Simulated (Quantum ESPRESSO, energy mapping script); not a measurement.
# NbSeS monolayer: J from the energies of magnetic orders, part 2 of 2

Aim: the exchange couplings of NbSeS monolayer from the energies of a few collinear orders, and the ordering temperature that they give.

LDA with U = 0.75 eV on Nb d, ortho-atomic projectors; plane waves, U on orthogonalised atomic orbitals unless named otherwise, collinear spin, no spin–orbit coupling.

So far. Step 3 (Run 1 (parallel; cell A, 6 atoms)): The run ends non-magnetic, not as typed: a moment turned or collapsed in the SCF or in the program's search for a lower state.

**4. Run 2 (parallel; cell B, 9 atoms)**

Level of this step: LDA with U = 0.75 eV on Nb d, ortho-atomic projectors, GBRV potentials (Quantum ESPRESSO).

A new cell needs its own zero of energy.

pw.in reads:

```
&control
  calculation = 'scf'
  prefix = 'pw'
  outdir = './tmp/'
  pseudo_dir = './pseudo/'
  verbosity = 'low'
/
&system
  ibrav = 0
  nat = 9
  ntyp = 3
  ecutwfc = 45
  ecutrho = 360
  nbnd = 55
  occupations = 'smearing'
  smearing = 'fd'
  degauss = 0.00367493
  nspin = 2
  starting_magnetization(1) = 0.0769
/
&electrons
  conv_thr = 2.2e-08
  electron_maxstep = 120
  mixing_beta = 0.3
  mixing_mode = 'plain'
/
ATOMIC_SPECIES
  Nb 92.9064 Nb.upf
  Se 78.9710 Se.upf
  S 32.0600 S.upf
CELL_PARAMETERS angstrom
  -0.00000050 5.95159825 0.00000000
  -5.15423603 8.92739695 0.00000000
  0.00000000 0.00000000 18.22878500
ATOMIC_POSITIONS crystal
  Nb 0.00000000 0.00000000 0.50579100
  Nb 0.00000000 0.33333333 0.50579100
  Nb 0.00000000 0.66666667 0.50579100
  Se 0.33333333 0.00000000 0.41143700
  Se 0.33333333 0.33333333 0.41143700
  Se 0.33333333 0.66666667 0.41143700
  S 0.33333333 0.00000000 0.58856300
  S 0.33333333 0.33333333 0.58856300
  S 0.33333333 0.66666667 0.58856300
K_POINTS automatic
  11 11 1 0 0 0
HUBBARD {ortho-atomic}
U Nb-4d 0.75
```

Started as:

```sh
OMP_NUM_THREADS=1 mpirun -n 8 pw.x -nk 8 -in pw.in > pw.out
```

The log of the run:

```text
[banner, memory and clock lines left out]
Program PWSCF v.7.5 starts
[...]
unit-cell volume          =    3773.5679 (a.u.)^3
     number of atoms/cell      =            9
[...]
number of electrons       =        75.00
     number of Kohn-Sham states=           55
     kinetic-energy cutoff     =      45.0000  Ry
     charge density cutoff     =     360.0000  Ry
     scf convergence threshold =      2.2E-08
[...]
Exchange-correlation=  SLA  PZ   NOGX NOGC
[...]
Hubbard projectors: ortho-atomic
     Hubbard parameters of DFT+U (Dudarev formulation) in eV:
[...]
atomic species   magnetization
[...]
6 Sym. Ops. (no inversion) found
[...]
number of k points=    16  Fermi-Dirac smearing, width (Ry)=  0.0037
[...]
Number of occupied Hubbard levels =   12.0000
     Atomic wfc used for Hubbard projectors are orthogonalized
[...]
iteration #  1     ecut=    45.00 Ry     beta= 0.30
[...]
Number of occupied Hubbard levels =    9.7119
[...]
total energy              =    -556.22126484 Ry
     estimated scf accuracy    <       1.39494780 Ry
     total magnetization       =     2.24 Bohr mag/cell
     absolute magnetization    =     2.63 Bohr mag/cell
     iteration #  2     ecut=    45.00 Ry     beta= 0.30
[...]
total energy              =    -556.44136882 Ry
     estimated scf accuracy    <       0.65802150 Ry
     total magnetization       =     1.78 Bohr mag/cell
     absolute magnetization    =     1.96 Bohr mag/cell
     iteration #  3     ecut=    45.00 Ry     beta= 0.30
[...]
total energy              =    -556.49942386 Ry
     estimated scf accuracy    <       0.08006386 Ry
     total magnetization       =     1.71 Bohr mag/cell
     absolute magnetization    =     1.89 Bohr mag/cell
[...]
total energy              =    -556.52687633 Ry
[...]
iteration # 17     ecut=    45.00 Ry     beta= 0.30
[...]
total energy              =    -556.52687596 Ry
     estimated scf accuracy    <       0.00000021 Ry
     total magnetization       =     0.02 Bohr mag/cell
     absolute magnetization    =     0.02 Bohr mag/cell
     iteration # 18     ecut=    45.00 Ry     beta= 0.30
[...]
Magnetic moment per site  (integrated on atomic sphere of radius R)
     atom   1 (R=0.173)  charge=  9.7899  magn=  0.0004
     atom   2 (R=0.173)  charge=  9.7899  magn=  0.0004
[...]
Tr[ns(  3)] (up, down, total) =   2.02789  2.02726  4.05514
     Atomic magnetic moment for atom   3 =   0.00063
     SPIN  1
     eigenvalues:
[...]
eigenvectors (columns):
[...]
occupation matrix ns (before diag.):
[...]
SPIN  2
     eigenvalues:
[...]
eigenvectors (columns):
[...]
occupation matrix ns (before diag.):
[...]
-0.000 -0.000 -0.006  0.393  0.000
      -0.000 -0.006  0.000  0.000  0.393
     Number of occupied Hubbard levels =   12.1654
 ------ SPIN UP ------------
          k = 0.0000 0.0000 0.0000 ( 19189 PWs)   bands (ev):
   -56.0141 -55.9872 -55.9872 -32.2314 -32.2314 -32.1916 -32.1916 -32.1418
   -32.0749 -32.0749 -32.0194 -32.0194 -14.5329 -13.3699 -12.9552 -12.9552
   -12.7693 -12.7693  -5.9008  -5.5403  -5.5403  -4.9755  -4.9755  -4.5031
[...]
[... cut ...]
[...]
2.8208   3.2224   3.4334   4.7704   5.1752   5.2369   5.5045
          k = 0.6823 0.0909 0.0000 ( 19220 PWs)   bands (ev):
[...]
2.9072   3.3218   3.3647   4.9770   5.1368   5.5708   5.9384
          k = 0.5774 0.0909 0.0000 ( 19252 PWs)   bands (ev):
[...]
3.1852   3.1852   3.4092   4.8901   5.5398   5.5398   5.9610
[...]
------ SPIN DOWN ----------
[...]
k =-0.1050-0.0000 0.0000 ( 19173 PWs)   bands (ev):
[...]
k =-0.2099-0.0000 0.0000 ( 19197 PWs)   bands (ev):
[...]
k =-0.3149-0.0000 0.0000 ( 19229 PWs)   bands (ev):
[...]
k =-0.4199-0.0000 0.0000 ( 19227 PWs)   bands (ev):
[...]
k =-0.5249-0.0000 0.0000 ( 19240 PWs)   bands (ev):
[...]
k =-0.2624 0.0909 0.0000 ( 19231 PWs)   bands (ev):
[...]
k =-0.3674 0.0909 0.0000 ( 19253 PWs)   bands (ev):
[...]
k = 0.4724 0.2727 0.0000 ( 19266 PWs)   bands (ev):
[...]
2.9477   3.2868   3.2868   5.3043   5.6837   5.6837   5.7941
          k = 0.5774 0.2727 0.0000 ( 19268 PWs)   bands (ev):
[...]
-2.2427  -2.1580  -2.1580  -2.0516  -1.3216  -1.2684  -1.2684   1.4789
     1.4789   1.5094   1.6154   1.6154   1.7047   2.3737   2.3737   2.5773
     3.1440   3.1440   3.2623   5.5949   5.5949   5.5952   6.1346
     the Fermi energy is    -1.0286 ev
!    total energy              =    -556.52687735 Ry
     estimated scf accuracy    <          9.2E-09 Ry
     smearing contrib. (-TS)   =      -0.00535545 Ry
     internal energy E=F+TS    =    -556.52152189 Ry
     The total energy is F=E-TS. E is the sum of the following terms:
     one-electron contribution =   -2253.36187602 Ry
     hartree contribution      =    1128.84214616 Ry
     xc contribution           =    -167.83591635 Ry
     ewald contribution        =     735.63520784 Ry
     Hubbard energy            =       0.19891649 Ry
     total magnetization       =     0.00 Bohr mag/cell
     absolute magnetization    =     0.00 Bohr mag/cell
     convergence has been achieved in  18 iterations
```

Elapsed: 4.9 min, on 8 MPI ranks of Arm Neoverse V2, shared host; peak memory 5.3 GiB; 39 min of CPU time.

No atom keeps a moment above 0.05 μB.

The run ends non-magnetic, not as typed: a moment turned or collapsed in the SCF or in the program's search for a lower state.

**5. Parallel start in cell C (9 atoms)**

The parallel order again, as the reference for this cell.

This run holds the same structure in another cell (a 5.952 → 3.436 Å, γ 30.0 → 120.0°).

Edit pw.in of step 4 so:

```diff
@@ -31,3 +31,3 @@
 CELL_PARAMETERS angstrom
-  -0.00000050 5.95159825 0.00000000
+  3.43615685 0.00000029 0.00000000
   -5.15423603 8.92739695 0.00000000
@@ -38,10 +38,10 @@
   Nb 0.00000000 0.66666667 0.50579100
-  Se 0.33333333 0.00000000 0.41143700
-  Se 0.33333333 0.33333333 0.41143700
-  Se 0.33333333 0.66666667 0.41143700
-  S 0.33333333 0.00000000 0.58856300
-  S 0.33333333 0.33333333 0.58856300
-  S 0.33333333 0.66666667 0.58856300
+  Se 0.33333333 0.22222222 0.41143700
+  Se 0.33333333 0.55555556 0.41143700
+  Se 0.33333333 0.88888889 0.41143700
+  S 0.33333333 0.22222222 0.58856300
+  S 0.33333333 0.55555556 0.58856300
+  S 0.33333333 0.88888889 0.58856300
 K_POINTS automatic
-  11 11 1 0 0 0
+  12 4 1 0 0 0
 HUBBARD {ortho-atomic}
```

The log of the run:

```text
[banner, memory and clock lines left out]
Program PWSCF v.7.5 starts
[...]
unit-cell volume          =    3773.5679 (a.u.)^3
     number of atoms/cell      =            9
[...]
number of electrons       =        75.00
     number of Kohn-Sham states=           55
     kinetic-energy cutoff     =      45.0000  Ry
     charge density cutoff     =     360.0000  Ry
[...]
The total energy is F=E-TS. E is the sum of the following terms:
     one-electron contribution =   -2253.36064271 Ry
     hartree contribution      =    1128.84138560 Ry
     xc contribution           =    -167.83602609 Ry
     ewald contribution        =     735.63520769 Ry
     Hubbard energy            =       0.19891289 Ry
     total magnetization       =    -0.01 Bohr mag/cell
     absolute magnetization    =     0.01 Bohr mag/cell
     convergence has been achieved in  22 iterations
[key lines of the parts left out:]
!    total energy              =    -556.52677036 Ry
the Fermi energy is    -1.0277 ev
```

The job ended after 5.2 min (8 MPI ranks; peak memory 4.7 GiB; 41 min of CPU time).

The run ends non-magnetic, not as typed: a moment turned or collapsed in the SCF or in the program's search for a lower state.

**6. Mapping onto a Heisenberg model**

Each energy difference is a sum of couplings weighted by the pairs that the order reverses. A few near shells are fitted to the differences by least squares. Energies are those extrapolated to zero occupation width, not the free energies F.

Energies from the parallel order of the same cell:

```csv
order,atoms,energy (meV a magnetic atom),moments (μB),moments kept as typed
parallel in cell A (typed; ended non-magnetic),6,-,0.00,no
parallel in cell B (typed; ended non-magnetic),9,-,0.00,no
parallel in cell C (typed; ended non-magnetic),9,-,0.00,no
```

No pair of orders in one cell converged with its signs kept, so no coupling can be fitted.

**7. Summary of results**

```yaml
couplings: not obtained
```

Only parallel starts were run, since none kept its moments as typed; they end non-magnetic.

[Logs and program files are shortened in this print: banners, set-up blocks, solver, clock and traceback lines can be left out without a mark of their own.]

[Logs are printed without paths, hosts, clocks, repeated set-up lines and the standing remarks that a program may print on its own settings, such as how far it seeks lower states.]

[Hosts, paths, dates, database ids (printed as entryN), source tags and the programs' standing remarks are cut or masked in the printed files.]

[Where a cell is said to come from a database of computed structures, the database is the Materials Project.]
